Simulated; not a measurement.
# Bilayer T-PbI2: surface electronic structure, part 2 of 3

Aim: the bands that angle-resolved photoemission would see on bilayer T-PbI2, and the vacuum level.

DFT, PBEsol, plane-wave PAW, default files, scalar-relativistic (the session's first sound run).

So far, gap on the k-mesh (eV): step 2 (the crystal that the slab is cut from) 2.12.

### Step 4. Layer-resolved bands, DOS and potential

This is the main run. States are solved along the surface zone's path and weighed by where they lie along the normal, since photoemission sees the top layers.

input.yaml

```yaml
crystal:
  lattice:
    - [4.4410408264, 0.0, 0.0]
    - [-2.2205204132, 3.8460541749, 0.0]
    - [0.0, 0.0, 25.67481]
  atoms:
    - { symbol: I, position: [0.3333333333, 0.6666666667, 0.7056586523] }
    - { symbol: Pb, position: [0.0, 0.0, 0.6316781256] }
    - { symbol: I, position: [0.6666666667, 0.3333333333, 0.5579584282] }
    - { symbol: I, position: [0.3333333333, 0.6666666667, 0.4420415718] }
    - { symbol: Pb, position: [0.0, 0.0, 0.3683218744] }
    - { symbol: I, position: [0.6666666667, 0.3333333333, 0.2943413477] }
kpoints:
  mp_grid: { grid: [6, 6, 1] }
scf:
  occupations: { method: fermi_dirac, width: 0.02 }
  n_extra_bands: 14
hamiltonian:
  xc: pbesol
  pseudopotentials: { kind: paw }
output:
  forces: true
  write_potential: true
  volumetric_format: []
  efg: { contact_densities: true }
  dos:
    projected: true
    de: 0.05
    e_range: [-30, 12]
    method: { smearing: { sigma: 0.12, scheme: gaussian } }
  eigenstates:
    kpoints:
      - [0.33333333, 0.33333333, 0.0]
      - [0.31666667, 0.31666667, 0.0]
      - [0.3, 0.3, 0.0]
      - [0.28333333, 0.28333333, 0.0]
      - [0.26666667, 0.26666667, 0.0]
      - [0.25, 0.25, 0.0]
      # [... 40 more points ...]
      - [0.36666667, 0.26666667, 0.0]
      - [0.35, 0.3, 0.0]
    e_range: [-8.0, 6.0]
    unfold:
      supercell_matrix: [[1, 0, 0], [0, 1, 0], [0, 0, 1]]
      layers:
        axis: 3
        edges: [0.138546, 0.405182, 0.405282, 0.594718, 0.594818, 0.861453]
```

Command:

```
> dft run input.yaml --threads 4 --pin off --max-ram 12288MiB --backend cpu --events-out ev --progress --plain --runs-dir out
```

Numbers of over 12 decimals in the logs are rounded to 6 here.

Log:

```text
[...]
Crystal: 6 atoms, lattice volume = 438.538 Å³
Basis set: ecut = 420 eV, 8647 PW (Γ), exchange–correlation on 60×60×360 points (8 copies of the dense FFT grid, shifted against one another)
Bands: 62, of which v1, the nominal top of the filled ones, is band 48 counted from 1 (47 counted from 0)
Symmetry: 12 space group operations
[...]
k-points: 7 of 36
[...]
SCF iter   1: F=—  HF=-53242.634596 eV  |F-HF|=—  |Δ(HF+E_count)|=         —  Δρ=1.63e-3  dr2=3.75e-2  ethr=1.77e-3  ⟨swp⟩=10.0  Hψ=2293  notcnv=0  defer=10
[...]
SCF iter   8: F=-53242.630188 eV  HF=-53242.630188 eV  |F-HF|=1.53e-8  |Δ(HF+E_count)|=   2.83e-7  Δρ=1.92e-6  dr2=1.59e-8  ethr=1.04e-10  ⟨swp⟩=21.6  Hψ=3899  notcnv=0
SCF 1 converged in 8 iterations: F = -53242.630188 eV  dr2 = 1.59e-8
[...]
NSCF: frozen V_eff on 48 k-points
[...]
SCF converged after 8 iterations
Free energy (F): -53242.630188 eV
[...]
Internal energy: -53242.630188 eV  (E = F + TS)
E sigma→0 (E₀):  -53242.630188 eV
Fermi energy:    1.466168 eV
[...]
--- Forces (eV/Å), atoms counted from 1 ---
  atom   1  I      0.00000000    -0.00000000     0.06971669
  atom   2  Pb     0.00000000     0.00000000     0.05551173
  atom   3  I      0.00000000     0.00000000     0.01708186
  atom   4  I      0.00000000    -0.00000000    -0.01708186
  atom   5  Pb    -0.00000000    -0.00000000    -0.05551173
  atom   6  I     -0.00000000     0.00000000    -0.06971669
  max |Σ_I F_I| component: 2.78e-17 eV/Å
[...]
atom   1  I  V_zz =    +3.686565   η = 0.0000   by run symmetry: allowed
            electrostatic potential = -8881.742505 V   contact ρ = 1601687.369319 e/Å³
  atom   2  Pb V_zz =    +0.270363   η = 0.0000   by run symmetry: allowed
            electrostatic potential = -17468.995388 V   contact ρ = 16512028.748404 e/Å³
  atom   3  I  V_zz =    +3.981439   η = 0.0000   by run symmetry: allowed
            electrostatic potential = -8881.679789 V   contact ρ = 1601691.294456 e/Å³
  atom   4  I  V_zz =    +3.981439   η = 0.0000   by run symmetry: allowed
            electrostatic potential = -8881.679789 V   contact ρ = 1601691.294456 e/Å³
  atom   5  Pb V_zz =    +0.270363   η = 0.0000   by run symmetry: allowed
            electrostatic potential = -17468.995388 V   contact ρ = 16512028.748404 e/Å³
  atom   6  I  V_zz =    +3.686565   η = 0.0000   by run symmetry: allowed
            electrostatic potential = -8881.742505 V   contact ρ = 1601687.369319 e/Å³
--- Band table (eV; the first three rows and the last of 7) ---
  k-point 0: bands = [... 44 lower, -0.4651, -0.3952, -0.3952, 0.3154, 2.6093, 2.7914, 3.5803, 3.5803, ... 10 higher]
  k-point 1: bands = [... 44 lower, -0.5485, -0.3722, 0.0656, 0.2643, 3.0839, 3.3410, 3.6655, 3.8046, ... 10 higher]
  k-point 2: bands = [... 44 lower, -0.7183, -0.4613, -0.3834, -0.0438, 3.1719, 3.4817, 4.0165, 4.1031, ... 10 higher]
  k-point 6: bands = [... 44 lower, -0.6932, -0.6932, -0.3829, 0.0986, 3.6590, 3.6590, 4.2743, 4.2743, ... 10 higher]
```

Run time: 11 s. Hardware: 4 threads of Intel Xeon 6975P-C (Granite Rapids), shared host; peak memory 1.4 GiB; 41 s of CPU time.

Numbers from this step:

```
free energy                                    : -53242.6302 eV
share of occupied states in no projected shell : 0.0032 of the occupied states in the window
```

A(k,E), total over k along the path and E. Zero: valence-band maximum.

Ten even steps from '_' (0.0 eV⁻¹) to '@' (10.6 eV⁻¹), each cell a mean:
```
________________________..__________......::..........______
....______________________________________........______....
------------::..__________________..::::--------------------
::------============--::--::--==++====--------------==----::
............::--====------------::::::::::::::::::::::......
__________________..::::::::::......________________________
____________________________________________________________
____________________________________________________________
____________________________________________________________
____________________________________________________________
....::::::::--------::::..::::----::::..............::::....
----------::::::==++**%%@@@@**======++++========----::::----
::::::::::--++++==++**++++++****++==--------------====--::::
....::--------==++--::......::::==================::........
------------==--....__________....::::::..::::::::--====----
++++==----::..______________________..::::..........::--++++
________________________________________......::........____
____________________________________________________________
____________________________________________________________
____________________________________________________________
____________________________________________________________
____________________________________________________________
```
Columns: k along the path (Å⁻¹) from 0 to 2.23; rows upwards: E (eV) from -6.55 to 5.50.

A(k,E), top over k along the path and E. Zero: valence-band maximum.

Values in eV⁻¹, 12 rows by 16 columns, each cell a mean:
```
0.23 0.12 0.08 0.08 0.08 0.12 0.25 0.17 0.09 0.17 0.35 0.55 0.59 0.45 0.20 0.22
1.15 1.29 1.25 1.02 0.81 0.38 0.22 0.27 0.68 1.21 1.30 1.28 1.27 1.27 1.27 1.15
0.67 0.70 0.80 1.05 1.25 1.63 1.54 1.63 1.40 0.87 0.73 0.71 0.72 0.74 0.70 0.66
0.03 0.03 0.04 0.04 0.05 0.16 0.47 0.30 0.08 0.06 0.05 0.05 0.05 0.04 0.03 0.03
0.03 0.03 0.03 0.04 0.04 0.05 0.05 0.05 0.04 0.04 0.03 0.03 0.03 0.03 0.03 0.03
0.31 0.40 0.52 0.58 0.61 0.60 0.44 0.55 0.62 0.51 0.34 0.24 0.21 0.28 0.40 0.32
0.96 0.94 0.88 1.21 1.44 2.09 2.59 2.38 1.76 1.34 1.38 1.36 1.30 1.21 0.99 0.94
0.77 0.93 1.18 1.27 1.28 0.66 0.29 0.40 0.94 1.29 1.16 1.11 1.20 1.17 1.03 0.79
1.40 1.18 0.86 0.40 0.10 0.04 0.03 0.03 0.06 0.27 0.60 0.66 0.61 0.68 1.02 1.40
0.05 0.05 0.03 0.02 0.02 0.01 0.01 0.01 0.01 0.02 0.03 0.10 0.19 0.16 0.07 0.05
0.01 0.01 0.01 0.01 0.01 0.01 0.01 0.01 0.01 0.01 0.01 0.01 0.01 0.01 0.01 0.01
0.01 0.01 0.01 0.01 0.01 0.00 0.00 0.00 0.00 0.01 0.01 0.01 0.01 0.01 0.01 0.01
```
Columns: k along the path (Å⁻¹) from 0 to 2.23; rows upwards: E (eV) from -6.55 to 5.50.

A(k,E), middle over k along the path and E. Zero: valence-band maximum.

Ten even steps from '_' (0.01 eV⁻¹) to '@' (3.64 eV⁻¹), each cell a mean:
```
____________________________________....::............______
......____________________________________........______....
----------::::..__________________....::::::::::::::::::----
..::::::----------::::........::----::::::::::::::::--::::..
..............::----::::::::::::::::::::::::::::::::........
____________________::::::::::..____________________________
____________________________________________________________
____________________________________________________________
____________________________________________________________
______________________......________________________________
::::::::--------------::::::--------::::............::::::::
========--------++**##%%@@@@##**++++****++++++++++==----====
::::::::--==++++==++############++==--------------======--::
....::::------==++==--::::::----============++++==::........
----======--====--::..________::::------::::::----======----
##**++======::..__________________..::--::........::--==**##
________________________________________..::::::::::::....__
____________________________________________________________
____________________________________________________________
____________________________________________________________
____________________________________________________________
____________________________________________________________
```
Columns: k along the path (Å⁻¹) from 0 to 2.23; rows upwards: E (eV) from -6.55 to 5.50.

Peaks of A(k,E) at the labelled points: for each region the eleven nearest the zero at most, each over 6 % of that point's highest, and the highest may be left out; weight and spread sum the levels within three half widths or 0.3 eV, so near peaks share levels. Peaks of the spectral function, the first 40 of 94 rows:

```
point  weight on  E (eV)  A (1/eV)  weight near the peak  rms spread of levels (eV)
    K      total   -3.15     8.614                     3                      0.138
    K      total   -2.77     10.45                     4                      0.105
    K      total   -2.59      5.82                     4                      0.105
    K      total   -1.63     8.171                     2                          0
    K      total   -1.01      8.43                     2                          0
    K      total   -0.71     4.641                     3                      0.146
    K      total   -0.21     4.183                     1                          0
    K      total    3.35     8.093                     2                          0
    K      total    3.95     8.361                     3                      0.134
    K      total    4.25     4.771                     3                      0.134
    K      total    4.61     4.309                     1                          0
    K        top   -3.15     2.198                 0.741                      0.137
    K        top   -2.77     3.663                 1.308                      0.098
    K        top   -2.59     1.857                 1.308                      0.098
    K        top   -1.63     2.826                 0.696                          0
    K        top   -1.01     2.295                 0.539                          0
    K        top   -0.71     1.434                 0.853                       0.15
    K        top   -0.21     1.159                 0.275                          0
    K        top    3.35     3.117                 0.772                          0
    K        top    3.95     3.128                 1.077                      0.131
    K        top    4.23     1.578                 1.077                      0.131
    K        top    4.61     1.344                 0.309                          0
    K     middle   -3.15     4.213                 1.517                      0.138
    K     middle   -2.85     3.216                 1.382                      0.117
    K     middle   -2.79      3.14                 1.382                      0.117
    K     middle   -2.59     2.104                 1.382                      0.117
    K     middle   -1.63     2.516                 0.608                          0
    K     middle   -1.01     3.836                 0.922                          0
    K     middle   -0.71     1.772                 1.292                       0.14
    K     middle   -0.21     1.865                 0.449                          0
    K     middle    3.35     1.854                 0.455                          0
    K     middle    3.95       2.1                 0.844                       0.14
    K     middle    4.25     1.614                 0.844                       0.14
    Γ      total   -2.07     4.188                     1                          0
    Γ      total   -1.15      11.5                     5                      0.113
    Γ      total   -0.99     12.46                    10                      0.192
    Γ      total   -0.79     16.49                     7                      0.107
    Γ      total   -0.01     4.283                     1                          0
    Γ      total    2.29     4.732                     2                      0.091
    Γ      total    2.47     4.813                     2                      0.091
```

The DOS has structure finer than the step of the table below, so its rows give means over 1 eV, whole bins alone (the curve runs from -18.0 to 7.03 eV). Peaks (eV: height): total -16.1: 80.3, -11.6: 15.3, -1.1: 11.2, 3.7: 12.6; I 5p -2.5: 7.08, -2.0: 6.43, -1.4: 9.37, -1.1: 10.7; I 5s -11.6: 14.1; Pb 6s -7.5: 6.92, -0.3: 1.06; Pb 6p -2.5: 1.91, 3.3: 6.79, 3.7: 8.34, 4.0: 5.24.

Table of DOS by E, zero at the valence-band maximum; means over each step; values in states/eV/cell:

```
E (eV)   total     I 5p     I 5s    Pb 6s    Pb 6p    Pb 5d
   -17  8.8e-5        0        0        0        0   8.7e-5
   -16    20.0   0.0340   0.0479   3.1e-4  0.00343     19.9
   -15       0        0        0        0        0        0
   -14       0        0        0        0        0        0
   -13  0.0280   2.4e-4   0.0234  0.00377   5.8e-4        0
   -12    6.04   0.0395     5.36    0.218    0.386   0.0289
   -11    1.93  0.00422     1.81   0.0139   0.0783   0.0215
   -10       0        0        0        0        0        0
    -9       0        0        0        0        0        0
    -8   0.961    0.151   0.0257    0.781   3.9e-4   2.6e-4
    -7    3.04    0.470    0.264     2.29  0.00385   7.1e-4
    -6       0        0        0   1.6e-5        0        0
    -5       0        0        0        0        0        0
    -4   0.243    0.163  0.00233   3.4e-4   0.0752        0
    -3    4.75     3.40   0.0529   0.0215     1.24  0.00339
    -2    7.31     5.93   0.0665   0.0477     1.21  0.00782
    -1    8.80     8.19   0.0253    0.203    0.298   0.0213
     0    2.90     2.43  0.00463    0.397   0.0424  0.00179
     1       0        0        0        0        0        0
     2  0.0883  0.00599  0.00895   8.3e-5   0.0688        0
     3    4.76     1.01    0.188  0.00168     3.29   2.0e-4
     4    6.98     1.85   0.0860   9.5e-4     4.50   1.9e-4
     5    1.10   0.0629   7.3e-4   4.8e-4    0.109        0
     6    4.00   0.0176   7.0e-4   4.8e-4   0.0238   9.0e-5
```

Simulated valence spectra by photon energy, shown to 13 eV, since a deeper line would dwarf them at some energies; the 100 % can be that line's tail at the edge; this run's widths, added to any smearing of the DOS itself: Gaussian 0.15 eV, Lorentzian 0.1 eV plus 0.03 an eV of depth. Intensity against binding energy, zero at the valence-band maximum; values in % of the maximum within 13 eV:

```csv
binding energy (eV),21.2 eV,60 eV,100 eV,1486.7 eV,5950 eV
-1.0,1.08,2.77,1.49,1.49,1.16
-0.5,2.21,3.90,2.49,2.68,2.13
0.0,21.6,20.7,18.8,23.3,19.3
0.5,57.7,54.4,50.0,60.2,48.9
1.0,97.8,95.2,84.6,97.7,76.1
1.5,94.3,97.5,85.8,90.9,71.0
2.0,66.7,64.5,57.7,65.1,52.7
2.5,62.2,57.3,51.5,62.0,51.1
3.0,39.4,37.3,32.7,39.4,33.1
3.5,17.9,18.1,14.9,18.6,15.7
4.0,2.72,5.92,3.36,3.57,2.93
4.5,1.22,4.99,2.32,2.21,1.79
5.0,0.816,5.02,2.15,1.95,1.61
5.5,0.678,5.35,2.25,2.04,1.74
6.0,0.741,5.96,2.65,2.51,2.31
6.5,1.43,7.47,4.17,4.55,4.75
7.0,7.58,16.2,15.5,20.5,24.1
7.5,12.9,22.2,22.5,31.9,38.5
8.0,2.02,10.5,5.86,6.59,7.06
8.5,0.643,10.1,4.26,3.80,3.47
9.0,0.352,11.3,4.49,3.69,3.14
9.5,0.236,13.2,5.33,4.27,3.59
10.0,0.176,16.0,6.96,5.63,4.86
10.5,-,20.8,10.7,8.95,8.18
11.0,-,34.8,25.6,22.7,22.6
11.5,-,91.0,95.6,89.5,93.9
12.0,-,64.9,58.5,57.7,60.2
12.5,-,50.1,26.8,24.1,22.7
```

Maxima picked by a test of local sharpness, so broad peaks and shoulders can be missing; peaks within 0.45 eV of a curve's cut are left out. Valence peaks, by row:

```
photon energy (eV)  binding energy (eV)  height (% of the maximum within 13 eV)  main shell  its share (%)
              21.2                7.399                                    14.1        I 5p          53.19
              21.2                2.399                                   65.37        I 5p          87.96
              21.2                1.949                                   67.98        I 5p          90.49
              21.2                1.399                                   97.45        I 5p          96.07
              21.2                1.049                                     100        I 5p           98.2
              21.2               0.3492                                   61.41        I 5p          96.47
                60                16.05                                    5326       Pb 5d          99.98
                60                11.55                                   94.16        I 5s           54.9
                60                7.399                                   23.69       Pb 6s           33.2
                60                2.399                                   60.69        I 5p          79.67
                60                1.449                                     100        I 5p          88.15
                60                1.049                                   97.19        I 5p          88.54
                60               0.3492                                    56.7        I 5p          89.24
               100                16.05                                    1570       Pb 5d          99.92
               100                 11.6                                     100        I 5s           85.9
               100                7.399                                   24.73       Pb 6s          51.48
               100                2.399                                    54.6        I 5p          85.04
               100                1.449                                   88.06        I 5p          93.19
               100                1.049                                    86.4        I 5p          94.59
               100               0.3492                                   53.05        I 5p          91.21
              1487                16.05                                    1051       Pb 5d          99.87
              1487                 11.6                                      95        I 5s          88.74
              1487                7.399                                   35.03       Pb 6s          64.42
              1487                2.449                                   64.96        I 5p          87.59
              1487                1.949                                   66.37        I 5p          89.79
              1487                1.399                                   94.32        I 5p          94.12
              1487                1.049                                     100        I 5p          95.64
              1487               0.3492                                   64.91        I 5p          89.71
              5950                16.05                                     662       Pb 5d          99.79
              5950                 11.6                                     100        I 5s           91.5
              5950                7.399                                   42.24       Pb 6s          74.96
              5950                2.449                                   53.49        I 5p          82.03
              5950                1.949                                   53.64        I 5p          85.13
              5950                1.399                                   73.66        I 5p          91.78
              5950                1.049                                   77.88        I 5p          94.25
              5950               0.3492                                   53.51        I 5p          83.73
```

From the valence-band maximum. Planar mean, electrostatic potential against z:

```csv
z (Å),"planar mean, electrostatic potential (eV)"
0,6.05
1,6.05
2,6.05
3,6.05
4,6.05
5,6.03
6,5.60
7,0.606
8,-0.677
9,-4.08
10,-3.55
11,-0.520
12,0.928
13,4.78
14,0.266
15,-0.850
16,-4.98
17,-1.58
18,0.235
19,2.64
20,5.88
21,6.04
22,6.05
23,6.05
24,6.05
25,6.05
```

Window up to 7.0 eV. Shell moments, by row:

| element | shell | occupied states an atom | centre of occupied part (eV) | rms width of occupied part (eV) | centre up to the window's top (eV) | rms width up to the window's top (eV) |
| --- | --- | --- | --- | --- | --- | --- |
| I | 5s | 1.922 | -11.36 | 1.621 | -10.83 | 3.161 |
| I | 5p | 5.202 | -1.776 | 1.505 | -1.093 | 2.303 |
| Pb | 6s | 1.99 | -6.492 | 2.866 | -6.479 | 2.889 |
| Pb | 6p | 1.671 | -3.698 | 3.322 | 1.462 | 3.811 |
| Pb | 5d | 9.999 | -16.01 | 0.6575 | -16.01 | 0.6662 |

Recipe: projected DOS times atomic cross section and asymmetry factor (unpolarised light, 45° from the beam), occupied states only, Fermi edge at 77 K, a Lorentzian width of 0.1 eV growing by 0.03 eV per eV of binding energy, and a resolution of 0.15 eV. Each atom is damped by exp[−depth/(λ cos θ)], θ = 60° from the normal, λ from the universal curve. Curves are cut 10 eV under the photon energy, above any shell that the free atom's threshold puts out of reach, or at the lower edge of the window: 10.5 eV at 21.2 eV, 18 eV at 60 eV, 18 eV at 100 eV, 18 eV at 1486.7 eV and 18 eV at 5950 eV. Matrix elements of the solid and inelastic losses aren't modelled, nor non-dipole terms, which matter above 3 keV.

(Part 2 of 3 ends here.)

[Logs are printed without paths, hosts, clocks, repeated set-up lines and the standing remarks that a program may print on its own settings, such as how far it seeks lower states.]

[Hosts, paths, dates, database ids (printed as entryN), source tags and the programs' standing remarks are cut or masked in the printed files.]

[Maps of the electrostatic potential energy from the program leave out the sawtooth potential of an applied field or a dipole correction, so their vacuum need not be flat; work functions include it.]
